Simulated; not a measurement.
# H_i (bond centre, by F) (0) in a 64-atom cell of YF3 (Pnma)

One charge state (0) of a hydrogen interstitial in YF3 (Pnma), run in a cell of 64 host atoms with 1 H put in.

Main program and level: unnamed code; plane-wave PAW DFT, r2SCAN, PBEsol and LDA; relaxation and single points of a defect supercell.

### Step 1. The starting structure

The cell holds 65 atoms: 16 Y, 48 F and 1 H. Its edges and angles: a = 9.367 Å, b = 9.367 Å, c = 8.755 Å, α = 90.0°, β = 90.0°, γ = 85.8°. It derives from YF3 (space group Pnma). Nearest the centre at fractional (0.402, 0.348, 0.662): H65 at 0.00 Å, F51 at 1.15 Å, Y37 at 1.15 Å, F58 at 2.28 Å, F41 at 2.28 Å, F47 at 2.30 Å, F63 at 2.30 Å, F56 at 2.72 Å.

The host's dielectric constants go in as inputs: (2.81, 2.74, 2.67) for the electrons alone, (10.69, 10.35, 16.22) with the ions, computed on the host (DFPT, PBEsol).

The cell's shortest repeat is 8.8 Å.

The run is spin-polarised, with the moment locked to 1 μB.

### Step 2. Relaxation, r2SCAN

Random displacements of about 0.05 Å break the site symmetry at the start, so that the relaxation can reach a distorted minimum if there is one. Forces are taken at the zone centre alone. The electron count is odd, so at least one spin is unpaired; this run locks the moment at 1 μB.

Input file q0_M1.relax/input.yaml:

```yaml
crystal:
  lattice:
    - [6.37501595, 6.86314393, 0.0]
    - [-6.37501595, 6.86314393, 0.0]
    - [0.0, 0.0, 8.75472321]
  atoms:
    - { symbol: "Y", position: [0.19056801, 0.55943199, 0.46906207] }
    - { symbol: "Y", position: [0.69056801, 0.05943199, 0.46906207] }
    - { symbol: "Y", position: [0.05943199, 0.19056801, 0.21906207] }
    - { symbol: "Y", position: [0.55943199, 0.69056801, 0.21906207] }
    - { symbol: "Y", position: [0.44056801, 0.30943199, 0.28093793] }
    - { symbol: "Y", position: [0.94056801, 0.80943199, 0.28093793] }
    - { symbol: "Y", position: [0.30943199, 0.94056801, 0.03093793] }
    - { symbol: "Y", position: [0.80943199, 0.44056801, 0.03093793] }
    - { symbol: F, position: [0.30105187, 0.13576793, 0.1897526] }
    - { symbol: F, position: [0.80105187, 0.63576793, 0.1897526] }
    - { symbol: F, position: [0.44894813, 0.11423207, 0.4397526] }
    - { symbol: F, position: [0.94894813, 0.61423207, 0.4397526] }
    - { symbol: F, position: [0.36423207, 0.69894813, 0.0602474] }
    - { symbol: F, position: [0.86423207, 0.19894813, 0.0602474] }
    - { symbol: F, position: [0.38576793, 0.55105187, 0.3102474] }
    - { symbol: F, position: [0.88576793, 0.05105187, 0.3102474] }
    - { symbol: F, position: [0.38629939, 0.86370061, 0.29414956] }
    - { symbol: F, position: [0.88629939, 0.36370061, 0.29414956] }
    - { symbol: F, position: [0.36370061, 0.38629939, 0.04414956] }
    - { symbol: F, position: [0.86370061, 0.88629939, 0.04414956] }
    - { symbol: F, position: [0.13629939, 0.11370061, 0.45585044] }
    - { symbol: F, position: [0.63629939, 0.61370061, 0.45585044] }
    - { symbol: F, position: [0.11370061, 0.63629939, 0.20585044] }
    - { symbol: F, position: [0.61370061, 0.13629939, 0.20585044] }
    - { symbol: F, position: [0.11423207, 0.94894813, 0.1897526] }
    - { symbol: F, position: [0.61423207, 0.44894813, 0.1897526] }
    - { symbol: F, position: [0.13576793, 0.80105187, 0.4397526] }
    - { symbol: F, position: [0.63576793, 0.30105187, 0.4397526] }
    - { symbol: F, position: [0.05105187, 0.38576793, 0.0602474] }
    - { symbol: F, position: [0.55105187, 0.88576793, 0.0602474] }
    - { symbol: F, position: [0.19894813, 0.36423207, 0.3102474] }
    - { symbol: F, position: [0.69894813, 0.86423207, 0.3102474] }
    - { symbol: "Y", position: [0.19056801, 0.55943199, 0.96906207] }
    - { symbol: "Y", position: [0.69056801, 0.05943199, 0.96906207] }
    - { symbol: "Y", position: [0.05943199, 0.19056801, 0.71906207] }
    - { symbol: "Y", position: [0.55943199, 0.69056801, 0.71906207] }
    - { symbol: "Y", position: [0.44056801, 0.30943199, 0.78093793] }
    - { symbol: "Y", position: [0.94056801, 0.80943199, 0.78093793] }
    - { symbol: "Y", position: [0.30943199, 0.94056801, 0.53093793] }
    - { symbol: "Y", position: [0.80943199, 0.44056801, 0.53093793] }
    - { symbol: F, position: [0.30105187, 0.13576793, 0.6897526] }
    - { symbol: F, position: [0.80105187, 0.63576793, 0.6897526] }
    - { symbol: F, position: [0.44894813, 0.11423207, 0.9397526] }
    - { symbol: F, position: [0.94894813, 0.61423207, 0.9397526] }
    - { symbol: F, position: [0.36423207, 0.69894813, 0.5602474] }
    - { symbol: F, position: [0.86423207, 0.19894813, 0.5602474] }
    - { symbol: F, position: [0.38576793, 0.55105187, 0.8102474] }
    - { symbol: F, position: [0.88576793, 0.05105187, 0.8102474] }
    - { symbol: F, position: [0.38629939, 0.86370061, 0.79414956] }
    - { symbol: F, position: [0.88629939, 0.36370061, 0.79414956] }
    - { symbol: F, position: [0.36370061, 0.38629939, 0.54414956] }
    - { symbol: F, position: [0.86370061, 0.88629939, 0.54414956] }
    - { symbol: F, position: [0.13629939, 0.11370061, 0.95585044] }
    - { symbol: F, position: [0.63629939, 0.61370061, 0.95585044] }
    - { symbol: F, position: [0.11370061, 0.63629939, 0.70585044] }
    - { symbol: F, position: [0.61370061, 0.13629939, 0.70585044] }
    - { symbol: F, position: [0.11423207, 0.94894813, 0.6897526] }
    - { symbol: F, position: [0.61423207, 0.44894813, 0.6897526] }
    - { symbol: F, position: [0.13576793, 0.80105187, 0.9397526] }
    - { symbol: F, position: [0.63576793, 0.30105187, 0.9397526] }
    - { symbol: F, position: [0.05105187, 0.38576793, 0.5602474] }
    - { symbol: F, position: [0.55105187, 0.88576793, 0.5602474] }
    - { symbol: F, position: [0.19894813, 0.36423207, 0.8102474] }
    - { symbol: F, position: [0.69894813, 0.86423207, 0.8102474] }
    - { symbol: H, position: [0.402248, 0.347752, 0.66232] }
  host:
    repeats: [1, 1, 2]
    atoms:
      - { symbol: "Y", position: [0.19056801, 0.55943199, 0.93812415] }
      - { symbol: "Y", position: [0.69056801, 0.05943199, 0.93812415] }
      # ... 30 more atoms of the perfect host
basis:
  ecutwfc: 500
  xc_grid: 2
hamiltonian:
  xc: r2scan
kpoints:
  mp_grid: { grid: [1, 1, 1] }
magnetization:
  spin_polarized: true
  initial_magnetization: 1
  spin_locking: { lock_magnetization: hard }
scf:
  occupations: { method: fixed }
  max_iter: 60
output:
  forces: true
  charged_corrections:
    epsilon: [2.81, 2.74, 2.67]
    static_epsilon: [10.69, 10.35, 16.22]
    defect_position: [0.402248, 0.347752, 0.66232]
relax:
  f_tol: 0.02
  max_steps: 80
  random_displacement: { amplitude: 0.05, seed: 4106 }
checkpoint:
  write: "../q0_M1.relax.run"
  compress: false
  write_wavefunctions: true
  write_every: 100000
```

Started as:

```
> dft run input.yaml --threads 4 --pin off --max-ram 6594MiB --backend cpu --events-out ev --progress --plain --runs-dir out
```

Numbers of over 12 decimals in the logs are rounded to 6 here.

The log of the run:

```text
[... repeated set-up lines and file paths are left out, and long positions are rounded to six places ...]
Warning: This run holds its total moment fixed (magnetization.spin_locking.lock_magnetization: hard) and mixes its density by anderson or broyden (scf.mixing.algorithm, typed or taken by auto). [...]
Engine: dft, aarch64-unknown-linux-gnu
Pseudopotentials: kind: paw
Pseudopotential: Y, paw, valence charge 11, recommended cutoff 500 eV (meta_gga), Y.paw
Pseudopotential: F, paw, valence charge 7, recommended cutoff 500 eV (meta_gga), F.paw
Pseudopotential: H, paw, valence charge 1, recommended cutoff 500 eV (meta_gga), H.paw
Functional definition: r2SCAN
  parameter k0 = 0.174
  parameter k1 = 0.065
  parameter a1 = 4.9479
  exchange = r2scan_x(k0 = k0, k1 = k1, a1 = a1)
  correlation = r2scan_c
Crystal: 65 atoms, lattice volume = 766.085 Å³
Basis set: ecut = 500 eV, 19437 PW (Γ), exchange–correlation on 144×144×128 points (8 copies of the dense FFT grid, shifted against one another)
Bands: 322, of which v1, the nominal top of the filled ones, is band 257 counted from 1 (256 counted from 0)
Symmetry: 1 space group operations
k-points: 1
Non-local potential: Y, projectors of the file, l = 0: 3, l = 1: 2, l = 2: 2, l = 3: 1
Non-local potential: F, projectors of the file, l = 0: 2, l = 1: 2, l = 2: 1
Non-local potential: H, projectors of the file, l = 0: 2, l = 1: 1
PAW form: soft (Blöchl's): semilocal exchange-correlation on the pseudo side does not see the compensation charge
PAW frozen core: Y, regenerated for the run's functional (the file was generated under x = pbe(κ = 0.804, μ = 0.219515), c = pbe(β = 0.066725))
PAW frozen core: F, regenerated for the run's functional (the file was generated under x = pbe(κ = 0.804, μ = 0.219515), c = pbe(β = 0.066725))
PAW one-centre angular grid: Y, 590 points (default); XC on 160 Gauss nodes
PAW one-centre angular grid: F, 302 points (default); XC on 160 Gauss nodes
PAW one-centre angular grid: H, 302 points (default); XC on 160 Gauss nodes
Initial density: superposition of atomic densities (chi_scale 0.1, normalization cell, long waves kept (reshape's long-wave potential 0.06 eV rms))
Starting moments: Σ|m| = 1 μB on 65 of 65 sites
Initial wavefunctions: pseudopotential atomic-orbital guess
Functional: x = r2scan, c = r2scan; τ floored in thin density (d = 2e-4 eV/Å³)
SCF iter   1: F=—  HF=-100787.716613 eV  |F-HF|=—  |Δ(HF+E_count)|=         —  Δρ=4.24e-2 (↑4.24e-2 ↓3.99e-2)  dr2=4.87e1  dr2_τ=7.12e-1  dr2_m=4.17e-1  M=1.000 μB ∫|m|=1.099 μB  β_m=1.20  ethr=3.10e-3  ⟨swp⟩=5.0  Hψ=2140  notcnv=0  defer=126
preconditioner: auto → Resta (q_TF=auto, 2.552 Å⁻¹)  ε∞=3.8  [insulator: Δε(μ)=1.777 eV  Ē_g=17.408 eV  n_scr=218 (ndim 8)  ℏωp=29.4 eV  f_vac=0.000  ε∞_Penn≈3.8]
spin=Collinear: Resta preconditioning applied to the charge; magnetization (m = ρ↑ − ρ↓) channel mixes plain (no charge-response kernel on spin).
SCF iter   2: F=—  HF=-100779.367317 eV  |F-HF|=—  |Δ(HF+E_count)|=    8.35e0  Δρ=2.22e-2 (↑2.22e-2 ↓2.15e-2)  dr2=1.73e1  dr2_τ=2.27e-1  dr2_m=2.48e-2  M=1.000 μB ∫|m|=1.141 μB  β_m=1.20  ethr=3.10e-3  ⟨swp⟩=3.0  Hψ=1212  notcnv=0  defer=123  κ⁻¹=1.0e0(r=1)
SCF iter   3: F=—  HF=-100775.731915 eV  |F-HF|=—  |Δ(HF+E_count)|=    3.64e0  Δρ=1.07e-2 (↑1.05e-2 ↓1.07e-2)  dr2=4.65e0  dr2_τ=3.55e-2  dr2_m=9.36e-3  M=1.000 μB ∫|m|=1.096 μB  β_m=1.20  ethr=3.10e-3  ⟨swp⟩=3.5  Hψ=1121  notcnv=0  defer=127  κ⁻¹=8.4e-2(r=2)
SCF iter   4: F=—  HF=-100774.914435 eV  |F-HF|=—  |Δ(HF+E_count)|=   8.17e-1  Δρ=4.78e-3 (↑4.75e-3 ↓4.78e-3)  dr2=8.10e-1  dr2_τ=8.21e-3  dr2_m=4.43e-3  M=1.000 μB ∫|m|=1.068 μB  β_m=1.20  ethr=9.07e-4  ⟨swp⟩=3.0  Hψ=1476  notcnv=0  defer=126  κ⁻¹=2.4e-2(r=3)
SCF iter   5: F=—  HF=-100774.808098 eV  |F-HF|=—  |Δ(HF+E_count)|=   1.06e-1  Δρ=2.71e-3 (↑2.62e-3 ↓2.71e-3)  dr2=1.48e-1  dr2_τ=3.59e-3  dr2_m=1.05e-3  M=1.000 μB ∫|m|=1.062 μB  β_m=1.20  ethr=1.58e-4  ⟨swp⟩=3.0  Hψ=1126  notcnv=0  defer=127  κ⁻¹=2.2e-3(r=4)
SCF iter   6: F=—  HF=-100774.822026 eV  |F-HF|=—  |Δ(HF+E_count)|=   1.39e-2  Δρ=1.50e-3 (↑1.50e-3 ↓1.48e-3)  dr2=4.69e-2  dr2_τ=1.03e-3  dr2_m=6.60e-4  M=1.000 μB ∫|m|=1.065 μB  β_m=1.20  ethr=2.89e-5  ⟨swp⟩=3.5  Hψ=1011  notcnv=0  defer=127  κ⁻¹=1.2e-3(r=5)
SCF iter   7: F=—  HF=-100774.827911 eV  |F-HF|=—  |Δ(HF+E_count)|=   5.88e-3  Δρ=4.05e-4 (↑4.05e-4 ↓3.67e-4)  dr2=3.52e-3  dr2_τ=1.11e-4  dr2_m=7.19e-5  M=1.000 μB ∫|m|=1.063 μB  β_m=1.20  ethr=9.14e-6  ⟨swp⟩=3.5  Hψ=1024  notcnv=0  defer=127  κ⁻¹=2.0e-4(r=6)
SCF iter   8: F=—  HF=-100774.830995 eV  |F-HF|=—  |Δ(HF+E_count)|=   3.08e-3  Δρ=2.63e-4 (↑2.58e-4 ↓2.63e-4)  dr2=1.01e-3  dr2_τ=4.56e-5  dr2_m=1.21e-6  M=1.000 μB ∫|m|=1.062 μB  β_m=1.20  ethr=6.87e-7  ⟨swp⟩=2.0  Hψ=1139  notcnv=0  defer=127  κ⁻¹=1.5e-5(r=7)
SCF iter   9: F=—  HF=-100774.831712 eV  |F-HF|=—  |Δ(HF+E_count)|=   7.17e-4  Δρ=1.32e-4 (↑1.32e-4 ↓1.31e-4)  dr2=2.63e-4  dr2_τ=1.09e-5  dr2_m=9.14e-7  M=1.000 μB ∫|m|=1.062 μB  β_m=1.20  ethr=1.97e-7  ⟨swp⟩=2.0  Hψ=891  notcnv=0  defer=127  κ⁻¹=4.7e-6(r=8)
SCF iter  10: F=—  HF=-100774.831917 eV  |F-HF|=—  |Δ(HF+E_count)|=   2.05e-4  Δρ=3.22e-5 (↑3.18e-5 ↓3.22e-5)  dr2=2.03e-5  dr2_τ=4.20e-7  dr2_m=2.76e-7  M=1.000 μB ∫|m|=1.062 μB  β_m=1.20  ethr=5.12e-8  ⟨swp⟩=2.0  Hψ=977  notcnv=0  defer=127  κ⁻¹=2.1e-6(r=8)
SCF iter  11: F=-100774.831920 eV  HF=-100774.831918 eV  |F-HF|=1.63e-6  |Δ(HF+E_count)|=   1.39e-6  Δρ=1.70e-5 (↑1.70e-5 ↓1.69e-5)  dr2=5.76e-6  dr2_τ=1.48e-7  dr2_m=3.26e-8  M=1.000 μB ∫|m|=1.062 μB  ethr=1.95e-9  ⟨swp⟩=4.0  Hψ=1810  notcnv=0
SCF 1 converged in 11 iterations: F = -100774.831920 eV  dr2 = 5.76e-6
  greatest PAW one-centre occupation: 0.996 electrons in one spin orbital (limit 2), on the Y atom at site 32 (counted from 0), in its partial waves of l = 0
relax step   1: F+E_penalty+E_count = -100774.83192006 eV  Δ(F+E_penalty+E_count) = +0.000e0 eV  max|allowed force component| = 2.827e1 eV/Å  Δτ_max = 0.0000 Å  (11 SCF iters, dr2 threshold 1.00e-5 eV, accepted)
[... the SCF cycles and remarks between the steps are left out from here to the last step ...]
relax step   2: F+E_penalty+E_count = -100780.83040250 eV  Δ(F+E_penalty+E_count) = -5.998e0 eV  max|allowed force component| = 1.091e1 eV/Å  Δτ_max = 0.1995 Å  (7 SCF iters, dr2 threshold 1.00e-4 eV, accepted)
relax step   3: F+E_penalty+E_count = -100783.34412666 eV  Δ(F+E_penalty+E_count) = -2.514e0 eV  max|allowed force component| = 2.422e0 eV/Å  Δτ_max = 0.1949 Å  (7 SCF iters, dr2 threshold 1.00e-4 eV, accepted)
[...]
relax step  11: F+E_penalty+E_count = -100784.74371566 eV  Δ(F+E_penalty+E_count) = -2.886e-2 eV  max|allowed force component| = 5.926e-2 eV/Å  Δτ_max = 0.0966 Å  (7 SCF iters, dr2 threshold 2.68e-5 eV, accepted)
relax step  12: F+E_penalty+E_count = -100784.74485739 eV  Δ(F+E_penalty+E_count) = -1.142e-3 eV  max|allowed force component| = 4.480e-2 eV/Å  Δτ_max = 0.0149 Å  (8 SCF iters, accepted)
SCF iter   1: F=—  HF=-100784.741959 eV  |F-HF|=—  |Δ(HF+E_count)|=         —  Δρ=1.42e-4 (↑1.42e-4 ↓1.19e-4)  dr2=2.02e-4  dr2_τ=1.18e-3  dr2_m=4.87e-5  M=1.000 μB ∫|m|=1.069 μB  β_m=1.20  ethr=2.99e-7  ⟨swp⟩=4.5  Hψ=1364  notcnv=0  defer=127
SCF iter   2: F=—  HF=-100784.743136 eV  |F-HF|=—  |Δ(HF+E_count)|=   1.18e-3  Δρ=6.78e-5 (↑6.78e-5 ↓6.70e-5)  dr2=8.79e-5  dr2_τ=2.36e-6  dr2_m=1.02e-6  M=1.000 μB ∫|m|=1.069 μB  β_m=1.20  ethr=3.93e-8  ⟨swp⟩=3.0  Hψ=1200  notcnv=0  defer=124  κ⁻¹=1.0e0(r=1)
SCF iter   3: F=—  HF=-100784.745268 eV  |F-HF|=—  |Δ(HF+E_count)|=   2.13e-3  Δρ=4.44e-5 (↑4.41e-5 ↓4.44e-5)  dr2=3.96e-5  dr2_τ=9.15e-7  dr2_m=9.53e-8  M=1.000 μB ∫|m|=1.069 μB  β_m=1.20  ethr=1.71e-8  ⟨swp⟩=2.0  Hψ=810  notcnv=0  defer=119  κ⁻¹=9.6e-3(r=2)
SCF iter   4: F=—  HF=-100784.745274 eV  |F-HF|=—  |Δ(HF+E_count)|=   5.99e-6  Δρ=1.22e-5 (↑1.20e-5 ↓1.22e-5)  dr2=3.73e-6  dr2_τ=7.27e-8  dr2_m=4.89e-8  M=1.000 μB ∫|m|=1.069 μB  β_m=1.20  ethr=7.71e-9  ⟨swp⟩=2.0  Hψ=914  notcnv=0  defer=119  κ⁻¹=1.6e-3(r=3)
SCF iter   5: F=—  HF=-100784.745277 eV  |F-HF|=—  |Δ(HF+E_count)|=   2.51e-6  Δρ=7.35e-6 (↑6.84e-6 ↓7.35e-6)  dr2=1.48e-6  dr2_τ=2.09e-8  dr2_m=5.10e-9  M=1.000 μB ∫|m|=1.069 μB  β_m=1.20  ethr=7.27e-10  ⟨swp⟩=2.0  Hψ=910  notcnv=0  defer=119  κ⁻¹=3.0e-4(r=4)
SCF iter   6: F=—  HF=-100784.745277 eV  |F-HF|=—  |Δ(HF+E_count)|=   1.87e-7  Δρ=3.09e-6 (↑2.74e-6 ↓3.09e-6)  dr2=1.76e-7  dr2_τ=4.86e-9  dr2_m=6.67e-9  M=1.000 μB ∫|m|=1.069 μB  β_m=1.20  ethr=2.89e-10  ⟨swp⟩=2.0  Hψ=926  notcnv=0  defer=119  κ⁻¹=5.7e-5(r=5)
SCF iter   7: F=-100784.745277 eV  HF=-100784.745277 eV  |F-HF|=1.34e-8  |Δ(HF+E_count)|=   4.52e-8  Δρ=1.63e-6 (↑1.63e-6 ↓1.54e-6)  dr2=4.69e-8  dr2_τ=1.74e-9  dr2_m=3.01e-10  M=1.000 μB ∫|m|=1.069 μB  ethr=1.95e-11  ⟨swp⟩=3.5  Hψ=1553  notcnv=0
SCF 13 converged in 7 iterations: F = -100784.745277 eV  dr2 = 4.69e-8
relax step  13: F+E_penalty+E_count = -100784.74527714 eV  Δ(F+E_penalty+E_count) = -4.197e-4 eV  max|allowed force component| = 9.485e-3 eV/Å  Δτ_max = 0.0049 Å  (7 SCF iters, accepted)
NSCF: frozen V_eff on 1 k-points
the band table was solved once a step of the walk had ended and its energy, with any forces and stress, was formed, with the checks that follow a solve (2633 applications of the Hamiltonian). They found nothing against the state; [...]
iter 1 solved again at ethr=9.14e-12 eV; its pass at ethr=3.10e-3 eV (dr2=4.69e-8 eV) is discarded
SCF iter   1: F=—  HF=-100784.745277 eV  |F-HF|=—  |Δ(HF+E_count)|=         —  Δρ=1.63e-6 (↑1.63e-6 ↓1.54e-6)  dr2=4.68e-8  dr2_τ=1.74e-9  dr2_m=3.02e-10  M=1.000 μB ∫|m|=1.069 μB  β_m=1.20  ethr=9.14e-12  ⟨swp⟩=1.0  Hψ=1792  notcnv=0
SCF iter   2: F=-100784.745277 eV  HF=-100784.745277 eV  |F-HF|=7.61e-9  |Δ(HF+E_count)|=   1.15e-8  Δρ=1.11e-6 (↑1.10e-6 ↓1.11e-6)  dr2=2.59e-8  dr2_τ=8.21e-10  dr2_m=7.09e-12  M=1.000 μB ∫|m|=1.069 μB  ethr=9.13e-12  ⟨swp⟩=3.0  Hψ=1181  notcnv=0
SCF 14 converged in 2 iterations: F = -100784.745277 eV  dr2 = 2.59e-8
NSCF: frozen V_eff on 1 k-points
the band table was solved once a step of the walk had ended and its energy, with any forces and stress, was formed, with the checks that follow a solve (1791 applications of the Hamiltonian). They found nothing against the state; [...]
SCF converged after 2 iterations
Stability not checked: this state was not tested for a lower state beside it, because the mixer in use, unlike msr1, does not test its closes by its own steps (another_mixer; see scf.mixing.algorithm and scf.lower_state_search)
Magnetization: 1.0000 μB (257.0000 up, 256.0000 down)
Absolute magnetization: 1.0694 μB (∫|ρ↑−ρ↓|, with the PAW one-centre terms)
Spin contamination: 0.0031 ħ² per cell (⟨S²⟩ above its minimum at these occupations)
Per-site moments (μB) at R_I (Å): [(0.00243326, 0.916165), (-0.000815439, 0.939744), (1.2770807657360475e-5, 0.943091), [... 62 left out ...]
Free energy (F): -100784.745277 eV
Harris-Foulkes:  -100784.745277 eV  (|F-HF|=7.61e-9)
Internal energy: -100784.745277 eV  (E = F + TS)
E sigma→0 (E₀):  -100784.745277 eV
Fermi energy:    7.613710 (↑ 7.613710, ↓ 4.986916) eV
--- Per-component energies (eV) ---
  E_band       = -3039.847625
  E_kinetic    = 14917.411778
  E_local      = -32926.844631  (includes V_loc(G=0)·N_el)
  E_nonlocal   = 4278.938637
  E_hartree    = 11708.408416
  E_xc         = -6548.538000
  E_vxc        = -9199.042245  (∫ρ·V_xc dr)
  E_paw        = -55213.988214  (= ΣΔE_a)
  E_vpaw       = -4126.716063  (= ΣTr[D̂ρ^β])
  E_aug_tail   = 0.049830  (compensation charges beyond the density's cutoff)
  E_vtau       = 599.538061  (kinetic-family band-sum trace: ∫τ·v_τ [+ j·A + Jᵃ·Aᵃ] dr)
  E_ewald      = -36996.213047
  E_core_change = -3.970048  (= ΣΔE_core)
  E_smearing   = -0.000000  (= −TS)
  E_closure    = -0.000000  (closes the sum)
  Σ components = -100784.745277   (vs F -100784.745277, Δ=0.00e0)
--- Forces (eV/Å), atoms counted from 1 ---
  atom   1  Y      0.00117497    -0.00006873     0.00005487
  atom   2  Y      0.00108387    -0.00042580     0.00008305
  [... 8 atoms left out ...]
  atom  11  F      0.00008624    -0.00093709    -0.00074373
  [... 16 atoms left out ...]
  atom  28  F      0.00001634     0.00138733    -0.00041434
  [... 8 atoms left out ...]
  atom  37  Y     -0.00965519     0.00027040    -0.00256790
  [... 3 atoms left out ...]
  atom  41  F      0.00029998     0.00003622    -0.00014068
  [... 5 atoms left out ...]
  atom  47  F      0.00030435     0.00077136     0.00079261
  [... 3 atoms left out ...]
  atom  51  F      0.00108239     0.00039137     0.00092354
  [... 4 atoms left out ...]
  atom  56  F      0.00294991     0.00017466     0.00105068
  [... 1 atom left out ...]
  atom  58  F      0.00039422    -0.00008184    -0.00031183
  [... 4 atoms left out ...]
  atom  63  F      0.00036775    -0.00049001     0.00072301
  [... 1 atom left out ...]
  atom  65  H     -0.00171932     0.00028434    -0.00285774
  max |Σ_I F_I| component: 1.40e-2 eV/Å
--- Band table (eV) ---
  k-point 0 ↑: bands = ["-34.9042", "-34.8850", "-34.7975", "-34.7849", [... 314 left out ...] "15.7379", "15.7520", "15.8008", "15.8138"]
  k-point 0 ↓: bands = ["-34.9053", "-34.8861", "-34.7971", "-34.7848", [... 314 left out ...] "15.7437", "15.7560", "15.8125", "15.9075"]
--- Relaxed structure (13 steps of the walk, 13 accepted, 0 SCFs on fresh bases) ---
  F+E_penalty+E_count = -100784.74527714 eV   max|allowed force component| = 9.485e-3 eV/Å
  atoms:
    - { symbol: Y, position: [0.187646, 0.563356, 0.468565] }
    - { symbol: Y, position: [0.691493, 0.059540, 0.471979] }
    [... 8 atoms left out ...]
    - { symbol: F, position: [0.447640, 0.109565, 0.430175] }
    [... 16 atoms left out ...]
    - { symbol: F, position: [0.641396, 0.303364, 0.430268] }
    [... 8 atoms left out ...]
    - { symbol: Y, position: [0.437038, 0.313990, 0.791271] }
    [... 3 atoms left out ...]
    - { symbol: F, position: [0.301595, 0.138914, 0.690271] }
    [... 5 atoms left out ...]
    - { symbol: F, position: [0.384121, 0.554902, 0.814125] }
    [... 3 atoms left out ...]
    - { symbol: F, position: [0.352588, 0.398432, 0.550191] }
    [... 4 atoms left out ...]
    - { symbol: F, position: [0.625773, 0.125308, 0.719751] }
    [... 1 atom left out ...]
    - { symbol: F, position: [0.612070, 0.449399, 0.690265] }
    [... 4 atoms left out ...]
    - { symbol: F, position: [0.196123, 0.366896, 0.814130] }
    [... 1 atom left out ...]
    - { symbol: H, position: [0.504489, 0.246094, 0.573359] }
```

Run time: 3.8 min. Hardware: 4 threads of Arm Neoverse V2, shared host; peak memory 2.3 GiB; 15 min of CPU time.

(Part 1 of 3 ends here.)

[Logs are printed without paths, hosts, clocks, repeated set-up lines and the standing remarks that a program may print on its own settings, such as how far it seeks lower states.]

[Hosts, paths, dates, database ids (printed as entryN), source tags and the programs' standing remarks are cut or masked in the printed files.]

[A defect's name tells the site on which it was built; relaxed atoms can leave that site.]

[For some hosts the program warned that the k-mesh of the response run may be too coarse for force constants and the static dielectric constant; such warnings are not shown here.]
